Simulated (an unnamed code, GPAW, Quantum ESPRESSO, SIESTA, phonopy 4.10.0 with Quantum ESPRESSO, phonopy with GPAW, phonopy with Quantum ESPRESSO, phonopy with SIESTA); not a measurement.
# HgBr (Kuzminite): zone-centre modes from displaced atoms

Aim: the zone-centre modes of HgBr (Kuzminite) from the forces on displaced atoms, in more than one program.

Main program and level: Quantum ESPRESSO 7.5; DFT LDA, plane waves, GBRV ultrasoft pseudopotentials (first level).

The database entry behind the starting cell is an old determination (1926), so it need not match the best structure at ambient conditions.

## Step 1: Set-up

Symmetry: I4/mmm, No. 139, tetragonal system. Conventional cell: a = 4.660 Å, b = 4.660 Å, c = 11.120 Å, α = 90.00°, β = 90.00°, γ = 90.00°. Nearest to Hg lie 5 Br at 2.57 to 3.32 Å and 1 Hg at 2.58 Å. Nearest to Br lie 5 Hg at 2.57 to 3.32 Å. Farther neighbours and most contacts between anions are not listed.

Structure file:

```cif
data_structure
_symmetry_space_group_name_H-M 'P 1'
_symmetry_Int_Tables_number 1
_cell_length_a 6.4631
_cell_length_b 6.4631
_cell_length_c 6.4631
_cell_angle_alpha 137.737
_cell_angle_beta 137.737
_cell_angle_gamma 61.306
_cell_volume 120.74
loop_
_atom_site_label
_atom_site_type_symbol
_atom_site_fract_x
_atom_site_fract_y
_atom_site_fract_z
_atom_site_occupancy
Hg1 Hg 0.11600 0.11600 0.00000 1
Hg2 Hg 0.88400 0.88400 0.00000 1
Br3 Br 0.34700 0.34700 0.00000 1
Br4 Br 0.65300 0.65300 0.00000 1
```

## Step 2: A first look

A cheap run with smearing and empty bands tells whether the crystal has a gap, which sets the smearing width and the k meshes later on.

This step: DFT LDA, scalar-relativistic, plane waves, PAW; PAW set soft_1 (unnamed code).

The input, input.yaml:

```yaml
crystal:
  lattice:
    - [-2.33, 2.33, 5.56]
    - [2.33, -2.33, 5.56]
    - [2.33, 2.33, -5.56]
  atoms:
    - { symbol: Hg, position: [0.116, 0.116, 0.0] }
    - { symbol: Hg, position: [0.884, 0.884, 0.0] }
    - { symbol: Br, position: [0.347, 0.347, 0.0] }
    - { symbol: Br, position: [0.653, 0.653, 0.0] }
kpoints:
  mp_grid: { grid: [6, 6, 6] }
hamiltonian:
  xc: lda
  pseudopotentials: { kind: paw, paw: { folder: soft_1 }, xc_functional: pbe }
scf:
  occupations: { method: gaussian, width: 0.1 }
output:
  forces: true
  stress: true
  eigenvalues: true
```

On the command line:

```console
$ dft run input.yaml --threads 4 --pin off --max-ram 9216MiB --backend cpu --events-out ev --progress --plain --runs-dir out
```

Numbers of over 12 decimals in the logs are rounded to 6 here.

The program printed:

```text
Engine: dft, aarch64-unknown-linux-gnu
Pseudopotentials: kind: paw
Pseudopotential: Hg, paw, valence charge 20, recommended cutoff 420 eV (normal), soft_1/Hg.paw
Pseudopotential: Br, paw, valence charge 7, recommended cutoff 420 eV (normal), soft_1/Br.paw
Functional definition: SPW92
  exchange = slater_x
  correlation = pw_c
Crystal: 4 atoms, lattice volume = 120.739 Å³
Basis set: ecut = 420 eV, 2339 PW (Γ)
Bands: 33, of which v1, the nominal top of the filled ones, is band 27 counted from 1 (26 counted from 0)
Symmetry: 16 space group operations
Space group: I4/mmm (ITA 139), of the structure as read, at distance tolerance 4.9e-5 Å
k-points: 30 of 216
Non-local potential: Hg, projectors of the file, l = 0: 3, l = 1: 2, l = 2: 2, l = 3: 1
Non-local potential: Br, projectors of the file, l = 0: 2, l = 1: 2, l = 2: 2
PAW form: soft (Blöchl's): semilocal exchange-correlation on the pseudo side does not see the compensation charge
[...]
E_smearing   = -0.000000  (= −TS)
  E_closure    = -0.000000  (closes the sum)
  Σ components = -32437.232999   (vs F -32437.232999, Δ=0.00e0)
--- Forces (eV/Å), atoms counted from 1 ---
  atom   1  Hg     0.00000000     0.00000000     0.04204382
  atom   2  Hg     0.00000000     0.00000000    -0.04204382
  atom   3  Br     0.00000000     0.00000000    -0.19557916
  atom   4  Br     0.00000000    -0.00000000     0.19557916
  max |Σ_I F_I| component: 5.55e-17 eV/Å
--- Stress (GPa, compression-positive) ---
       -1.845893       0.000000       0.000000
        0.000000      -1.845893      -0.000000
       -0.000000      -0.000000      -3.033352
  P = ⅓ Tr σ = -2.2417 GPa (-22.417 kbar)
--- Band table (eV; the first three rows and the last of 30) ---
  k-point 0: bands = [... 23 lower, 3.9969, 3.9969, 4.4125, 4.4125, 8.6645, 11.3720, 11.3720, 12.2668]
  k-point 1: bands = [... 23 lower, 3.8405, 4.3184, 4.7658, 5.1277, 8.8335, 9.8665, 10.7340, 12.6804]
  k-point 2: bands = [... 23 lower, 3.5268, 4.0749, 4.4312, 5.0582, 8.8953, 10.3223, 10.6043, 12.0005]
  k-point 29: bands = [... 23 lower, 3.4628, 4.7260, 4.7260, 4.8049, 8.0595, 11.0155, 12.0056, 12.7039]
[key lines of the parts left out:]
SCF converged after 8 iterations
Free energy (F): -32437.232999 eV
Fermi energy:    6.545850 eV
```

Elapsed: 3.9 s, on 4 threads of Arm Neoverse V1, shared host; peak memory 0.44 GiB.

Worked out from the results:

```yaml
pressure: -2.242 GPa
gap_on_the_k_mesh: 1.806 eV
volume_per_atom: 30.18 Å³
```

A gap of 1.8 eV opens on this mesh, so the crystal is taken as an insulator; the start stands at -2.2 GPa.

## Step 3: Relaxing the cell, Quantum ESPRESSO LDA

A level has its own equilibrium cell, which is sought here; levels that aren't relaxed below take the first one's cell. Plane waves with GBRV ultrasoft potentials: the basis doesn't move with the atoms and converges with the cutoff.

This step: DFT LDA, plane waves, GBRV ultrasoft pseudopotentials (Quantum ESPRESSO 7.5).

The input, relax.py:

```python
import os
import numpy as np
from ase.io import read, write
from ase.calculators.espresso import Espresso, EspressoProfile
from ase.constraints import FixSymmetry
from ase.optimize import BFGS
from ase.filters import FrechetCellFilter

def calculator(label):
    return Espresso(profile=EspressoProfile(command='mpirun -n 4 pw.x -nk 4', pseudo_dir=os.path.abspath('pseudo')), directory=label,
                    pseudopotentials={'Hg': 'Hg.upf', 'Br': 'Br.upf'}, kpts=(8, 8, 8),
                    input_data=dict(ecutwfc=54.0, ecutrho=324.0, occupations='smearing', smearing='gaussian', degauss=0.002, conv_thr=1e-10,
                                    mixing_beta=0.7, electron_maxstep=200, tprnfor=True, tstress=True, disk_io='none'))

atoms = read('POSCAR')
atoms.set_constraint(FixSymmetry(atoms, symprec=1e-3))
atoms.calc = calculator('relax')
opt = BFGS(FrechetCellFilter(atoms), trajectory='relax.traj')
if not opt.run(fmax=0.002, steps=80):
    raise RuntimeError('relaxation not converged')
print('cell', atoms.cell.cellpar().round(4), 'volume per atom', round(atoms.get_volume() / len(atoms), 4))
```

The input, POSCAR:

```
Hg Br
 1.0000000000000000
    -2.3300000000000001    2.3300000000000001    5.5599999999999996
     2.3300000000000001   -2.3300000000000001    5.5599999999999996
     2.3300000000000001    2.3300000000000001   -5.5599999999999996
 Hg  Br 
   2   2
Direct
  0.1160000000000000  0.1160000000000000  0.0000000000000000
  0.8840000000000000  0.8840000000000000  0.0000000000000000
  0.3470000000000000  0.3470000000000000  0.0000000000000000
  0.6530000000000000  0.6530000000000001  0.0000000000000000
```

On the command line:

```console
$ python relax.py
```

The program printed:

```text
[banners, grids, parts of the stress and lines that vanish by symmetry left out]
[clock times left out]
Step          Energy          fmax
BFGS:    0    -4193.966628        0.554868
BFGS:    1    -4193.974588        0.459504
BFGS:    2    -4193.998764        0.222991
BFGS:    3    -4194.001520        0.204677
[...]
BFGS:   13    -4194.033034        0.004719
BFGS:   14    -4194.033037        0.000360
cell [  6.3758   6.3758   6.3758 139.0532 139.0532  59.2937] volume per atom 27.5575
```

Hardware: 4 MPI ranks.

Step by step:

```
step  energy less that of the first step (eV)  largest force (eV/Å)  volume (Å³)
   1                                   0.0000                0.1710       120.74
   2                                  -0.0080                0.1233       120.20
   3                                  -0.0321                0.2134       116.46
   4                                  -0.0349                0.1831       116.30
   5                                  -0.0586                0.2815       112.21
   6                                  -0.0616                0.2238       111.01
   7                                  -0.0636                0.0817       110.24
   8                                  -0.0641                0.0542       110.28
   9                                  -0.0643                0.0486       110.35
  10                                  -0.0647                0.0797       110.44
  11                                  -0.0654                0.0989       110.50
  12                                  -0.0661                0.0782       110.45
  13                                  -0.0664                0.0301       110.32
  14                                  -0.0664                0.0047       110.25
  15                                  -0.0664                0.0004       110.23
```

```
conventional cell, symmetrised  before   after  change
                         a (Å)   4.660   4.460  -4.3 %
                         b (Å)   4.660   4.460  -4.3 %
                         c (Å)  11.120  11.082  -0.3 %
              volume (Å³/atom)   30.18   27.56  -8.7 %
```

Final coordinates:

```xyz
4
Lattice="-2.2301 2.2301 5.5411 2.2301 -2.2301 5.5411 2.2301 2.2301 -5.5411" Properties=species:S:1:pos:R:3 pbc="T T T"
Hg    0.0000    0.0000    1.2795
Hg    0.0000    0.0000    9.8028
Br    0.0000    0.0000    3.8451
Br    0.0000    0.0000    7.2372
```

Numbers from this step:

| Quantity | Value |
| --- | --- |
| volume per atom | 27.56 Å³ |

The cutoff is raised for this step, since the stress converges more slowly than the forces and a low one would shrink the cell.

## Step 4: Forces on displaced atoms, Quantum ESPRESSO LDA (own cell)

At the zone centre all cells move alike, so single atoms of the unit cell are moved, by 0.02 Å along the few directions that symmetry leaves unlike.

The input, forces.py:

```python
import os
import numpy as np
from ase.io import read, write
from ase.calculators.espresso import Espresso, EspressoProfile
from glob import glob

def calculator(label):
    return Espresso(profile=EspressoProfile(command='mpirun -n 4 pw.x -nk 4', pseudo_dir=os.path.abspath('pseudo')), directory=label,
                    pseudopotentials={'Hg': 'Hg.upf', 'Br': 'Br.upf'}, kpts=(8, 8, 8),
                    input_data=dict(ecutwfc=40.0, ecutrho=240.0, occupations='smearing', smearing='gaussian', degauss=0.002, conv_thr=1e-10,
                                    mixing_beta=0.7, electron_maxstep=200, tprnfor=True, tstress=False, disk_io='none'))

forces = []
for name in sorted(glob('POSCAR-*')):
    atoms = read(name, format='vasp')
    atoms.calc = calculator(name.replace('POSCAR', 'disp'))
    forces.append(atoms.get_forces())
    print(name, 'energy', round(atoms.get_potential_energy(), 6), 'eV  largest force', round(float(abs(forces[-1]).max()), 5), 'eV/A', flush=True)
np.save('forces.npy', np.array(forces))
```

The input, POSCAR:

```
Hg Br
 1.0000000000000000
    -2.2300792999999985    2.2300793000000017    5.5411490000000008
     2.2300793000000017   -2.2300793000000003    5.5411490000000008
     2.2300793000000017    2.2300793000000030   -5.5411489999999990
 Hg  Br 
   2   2
Direct
  0.1154515000000000  0.1154515000000000 -0.0000000000000000
  0.8845484999999998  0.8845484999999998  0.0000000000000000
  0.3469603999999999  0.3469604000000000  0.0000000000000000
  0.6530396000000001  0.6530396000000001 -0.0000000000000000
```

The input, displace.py:

```python
import phonopy
from phonopy.interface.calculator import read_crystal_structure, write_supercells_with_displacements

cell, info = read_crystal_structure('POSCAR', interface_mode='vasp')
ph = phonopy.Phonopy(cell, supercell_matrix=[1, 1, 1], primitive_matrix='P')
ph.generate_displacements(distance=0.02)
write_supercells_with_displacements('vasp', ph.supercell, ph.supercells_with_displacements)
ph.save('phonopy_disp.yaml')
print(len(ph.supercells_with_displacements), 'displaced supercells of', len(ph.supercell), 'atoms')
```

On the command line:

```console
$ python displace.py
$ python forces.py
```

The program printed:

```text
POSCAR-001 energy -4194.022932 eV  largest force 0.27402 eV/A
POSCAR-002 energy -4194.022902 eV  largest force 0.27879 eV/A
POSCAR-003 energy -4194.024361 eV  largest force 0.10441 eV/A
POSCAR-004 energy -4194.024281 eV  largest force 0.11374 eV/A
```

Hardware: 4 MPI ranks.

The largest force components lie between 0.10 and 0.28 eV/Å. The forces are taken at 40 Ry, well under the cutoff of the relaxation, so they carry a larger basis error.

## Step 5: Force constants by phonopy, Quantum ESPRESSO LDA (own cell)

Forces over shifts give the constants, symmetry fills in the rest, and the drift of the forces is removed so that the acoustic modes vanish at Γ.

The input, phonons.py:

```python
import numpy as np
import phonopy

ph = phonopy.load('phonopy_disp.yaml', produce_fc=False, is_nac=False)
f = np.load('forces.npy')
ph.forces = f - f.mean(axis=1, keepdims=True)
ph.produce_force_constants()
ph.symmetrize_force_constants()
ph.run_qpoints([[0, 0, 0]])
print('THz', np.round(ph.qpoints.frequencies[0], 3))
ph.set_irreps([0, 0, 0], degeneracy_tolerance=0.05)
ph.show_irreps()
```

On the command line:

```console
$ python phonons.py
```

The program printed:

```text
THz [-0.     0.     0.     1.026  1.026  1.62   1.62   2.9    2.9    3.855
  4.678  6.355]

-------------------------------
  Irreducible representations
-------------------------------
q-point: [0. 0. 0.]
Point group: 4/mmm
Point group at q-point: 4/mmm

Original rotation matrices:

     1         2         3         4         5         6
 --------  --------  --------  --------  --------  --------
  1  0  0  -1  0  0   0  1  0   0 -1  0   0  1 -1   0 -1  1
  0  1  0   0 -1  0   0  1 -1   0 -1  1   1  0 -1  -1  0  1
  0  0  1   0  0 -1  -1  1  0   1 -1  0   0  0 -1   0  0  1

     7         8         9        10        11        12
 --------  --------  --------  --------  --------  --------
  1  0 -1  -1  0  1  -1  0  0   1  0  0   0 -1  0   0  1  0
  1  0  0  -1  0  0  -1  0  1   1  0 -1  -1  0  0   1  0  0
  1 -1  0  -1  1  0  -1  1  0   1 -1  0   0  0 -1   0  0  1

    13        14        15        16
 --------  --------  --------  --------
  0 -1  1   0  1 -1  -1  0  1   1  0 -1
  0 -1  0   0  1  0   0 -1  1   0  1 -1
  1 -1  0  -1  1  0   0  0  1   0  0 -1

Transformation matrix:

-0.500  0.500  0.500
 0.500 -0.500  0.500
 0.500  0.500 -0.500

Rotation matrices after transformation matrix:

     E         i        C4        S4        C2        sgh
 --------  --------  --------  --------  --------  --------
  1  0  0  -1  0  0   0 -1  0   0  1  0  -1  0  0   1  0  0
  0  1  0   0 -1  0   1  0  0  -1  0  0   0 -1  0   0  1  0
  0  0  1   0  0 -1   0  0  1   0  0 -1   0  0  1   0  0 -1

    C4        S4        C2'       sgv      C2''       sgd
 --------  --------  --------  --------  --------  --------
  0  1  0   0 -1  0   1  0  0  -1  0  0   0 -1  0   0  1  0
 -1  0  0   1  0  0   0 -1  0   0  1  0  -1  0  0   1  0  0
  0  0  1   0  0 -1   0  0 -1   0  0  1   0  0 -1   0  0  1

    C2'       sgv      C2''       sgd
 --------  --------  --------  --------
 -1  0  0   1  0  0   0  1  0   0 -1  0
  0  1  0   0 -1  0   1  0  0  -1  0  0
  0  0 -1   0  0  1   0  0 -1   0  0  1

Character table:

  1 (  -0.000): Not found. Try adjusting tolerance value in IRREPS.
    ( 3,   0.0) ( 3, 180.0) ( 1,   0.0) ( 1, 180.0) ( 1, 180.0) ( 1,   0.0)
    ( 1,   0.0) ( 1, 180.0) ( 1, 180.0) ( 1,   0.0) ( 1, 180.0) ( 1,   0.0)
    ( 1, 180.0) ( 1,   0.0) ( 1, 180.0) ( 1,   0.0)

  4 (   1.026): Eg
    ( 2,   0.0) ( 2,   0.0) ( 0,   0.0) ( 0,   0.0) ( 2, 180.0) ( 2, 180.0)
    ( 0,   0.0) ( 0,   0.0) ( 0,   0.0) ( 0,   0.0) ( 0,   0.0) ( 0,   0.0)
    ( 0,   0.0) ( 0,   0.0) ( 0,   0.0) ( 0,   0.0)

  6 (   1.620): Eu
    ( 2,   0.0) ( 2, 180.0) ( 0,   0.0) ( 0,   0.0) ( 2, 180.0) ( 2,   0.0)
    ( 0,   0.0) ( 0,   0.0) ( 0,   0.0) ( 0,   0.0) ( 0,   0.0) ( 0,   0.0)
    ( 0,   0.0) ( 0,   0.0) ( 0,   0.0) ( 0,   0.0)

  8 (   2.900): Eg
    ( 2,   0.0) ( 2,   0.0) ( 0,   0.0) ( 0,   0.0) ( 2, 180.0) ( 2, 180.0)
    ( 0,   0.0) ( 0,   0.0) ( 0,   0.0) ( 0,   0.0) ( 0,   0.0) ( 0,   0.0)
    ( 0,   0.0) ( 0,   0.0) ( 0,   0.0) ( 0,   0.0)

 10 (   3.855): A1g
    ( 1,   0.0) ( 1,   0.0) ( 1,   0.0) ( 1,   0.0) ( 1,   0.0) ( 1,   0.0)
    ( 1,   0.0) ( 1,   0.0) ( 1,   0.0) ( 1,   0.0) ( 1,   0.0) ( 1,   0.0)
    ( 1,   0.0) ( 1,   0.0) ( 1,   0.0) ( 1,   0.0)

 11 (   4.678): A2u
    ( 1,   0.0) ( 1, 180.0) ( 1,   0.0) ( 1, 180.0) ( 1,   0.0) ( 1, 180.0)
    ( 1,   0.0) ( 1, 180.0) ( 1, 180.0) ( 1,   0.0) ( 1, 180.0) ( 1,   0.0)
    ( 1, 180.0) ( 1,   0.0) ( 1, 180.0) ( 1,   0.0)

 12 (   6.355): A1g
    ( 1,   0.0) ( 1,   0.0) ( 1,   0.0) ( 1,   0.0) ( 1,   0.0) ( 1,   0.0)
    ( 1,   0.0) ( 1,   0.0) ( 1,   0.0) ( 1,   0.0) ( 1,   0.0) ( 1,   0.0)
    ( 1,   0.0) ( 1,   0.0) ( 1,   0.0) ( 1,   0.0)
```

Worked out from the results:

| Item | Value |
| --- | --- |
| highest optical zone-centre mode (no LO-TO term) | 212.0 cm⁻¹ |
| lowest optical zone-centre mode | 34.23 cm⁻¹ |

No LO-TO term; unit eigenvectors of the mass-weighted matrix. Modes at Γ, with each element's share of the kinetic energy:

```
mode  frequency (cm⁻¹)  Hg %  Br %
   1               0.0    72    28
   2               0.0    72    28
   3               0.0    72    28
   4              34.2   100     0
   5              34.2   100     0
   6              54.0    28    72
   7              54.0    28    72
   8              96.7     0   100
   9              96.7     0   100
  10             128.6    31    69
  11             156.0    28    72
  12             212.0    69    31
```

Displacements in mode 5 (34.2 cm⁻¹), the largest set to 1:
```
Hg1 -1.00 -0.05  0.00
Hg2  1.00  0.05  0.00
Br3 -0.07  0.00  0.00
Br4  0.07  0.00  0.00
```

Displacements in mode 6 (54.0 cm⁻¹), the largest set to 1:
```
Hg1 -0.40  0.02  0.00
Hg2 -0.40  0.02  0.00
Br3  1.00 -0.05  0.00
Br4  1.00 -0.05  0.00
```

The lowest optical mode at Γ lies at 34 cm⁻¹.

## Step 6: The level's own cell, GPAW LDA

A level has its own equilibrium cell, which is sought here; levels that aren't relaxed below take the first one's cell. Plane waves don't move with the atoms and converge with the cutoff; the PAW setups add fixed atomic parts.

This step: DFT LDA, scalar-relativistic, plane waves, GPAW PAW setups (GPAW 26.7.0).

The input, relax.py:

```python
import os
import numpy as np
from ase.io import read, write
from gpaw import GPAW, PW, FermiDirac
from ase.constraints import FixSymmetry
from ase.optimize import BFGS
from ase.filters import FrechetCellFilter

def calculator(label):
    return GPAW(mode=PW(650), xc='LDA', kpts={'size': (8, 8, 8), 'gamma': True}, occupations=FermiDirac(0.01),
                convergence={'forces': 1e-4, 'density': 1e-7}, maxiter=200, txt=label + '.txt')

atoms = read('POSCAR')
atoms.set_constraint(FixSymmetry(atoms, symprec=1e-3))
atoms.calc = calculator('relax')
opt = BFGS(FrechetCellFilter(atoms), trajectory='relax.traj')
if not opt.run(fmax=0.002, steps=80):
    raise RuntimeError('relaxation not converged')
print('cell', atoms.cell.cellpar().round(4), 'volume per atom', round(atoms.get_volume() / len(atoms), 4))
```

POSCAR is that of step 4.

On the command line:

```console
$ mpirun -n 4 gpaw python relax.py
```

The program printed:

```text
[clock times left out]
Step          Energy          fmax
BFGS:    0       -9.277969        0.147331
BFGS:    1       -9.278323        0.122755
BFGS:    2       -9.279111        0.017205
BFGS:    3       -9.279135        0.016896
BFGS:    4       -9.279228        0.023840
BFGS:    5       -9.279275        0.022590
[...]
BFGS:   12       -9.279399        0.009182
BFGS:   13       -9.279396        0.005381
BFGS:   14       -9.279396        0.001238
cell [  6.4021   6.4021   6.4021 139.2602 139.2602  58.9783] volume per atom 27.6732
cell [  6.4021   6.4021   6.4021 139.2602 139.2602  58.9783] volume per atom 27.6732
cell [  6.4021   6.4021   6.4021 139.2602 139.2602  58.9783] volume per atom 27.6732
cell [  6.4021   6.4021   6.4021 139.2602 139.2602  58.9783] volume per atom 27.6732
```

The steps of the relaxation:

```
step  energy less that of the first step (eV)  largest force (eV/Å)  volume (Å³)
   1                                   0.0000                0.0376       110.23
   2                                  -0.0004                0.0283       110.30
   3                                  -0.0011                0.0172       110.65
   4                                  -0.0012                0.0168       110.67
   5                                  -0.0013                0.0237       110.75
   6                                  -0.0013                0.0225       110.78
   7                                  -0.0014                0.0255       110.83
   8                                  -0.0014                0.0157       110.85
   9                                  -0.0014                0.0031       110.85
  10                                  -0.0014                0.0023       110.84
  11                                  -0.0014                0.0050       110.83
  12                                  -0.0014                0.0084       110.79
  13                                  -0.0014                0.0091       110.74
  14                                  -0.0014                0.0054       110.70
  15                                  -0.0014                0.0012       110.69
```

```
conventional cell, symmetrised  before   after  change
                         a (Å)   4.460   4.457  -0.1 %
                         b (Å)   4.460   4.457  -0.1 %
                         c (Å)  11.082  11.145  +0.6 %
              volume (Å³/atom)   27.56   27.67  +0.4 %
```

Final coordinates:

```
CELL_PARAMETERS angstrom
-2.22843 2.22843 5.57267
2.22843 -2.22843 5.57267
2.22843 2.22843 -5.57267
ATOMIC_POSITIONS crystal
Hg 0.11520 0.11520 0.00000
Hg 0.88480 0.88480 0.00000
Br 0.34641 0.34641 0.00000
Br 0.65359 0.65359 0.00000
```

Worked out from the results:

```
volume per atom : 27.67 Å³
```

Its volume is 0.4 % above that of the first level. The cutoff is raised for this step, since the stress converges more slowly than the forces and a low one would shrink the cell.

(Part 1 of 3 ends here.)

[Host names and launcher messages were left out of these logs when they were recorded.]

[Logs are printed without paths, hosts, clocks, repeated set-up lines and the standing remarks that a program may print on its own settings, such as how far it seeks lower states.]

[Hosts, paths, dates, database ids (printed as entryN), source tags and the programs' standing remarks are cut or masked in the printed files.]
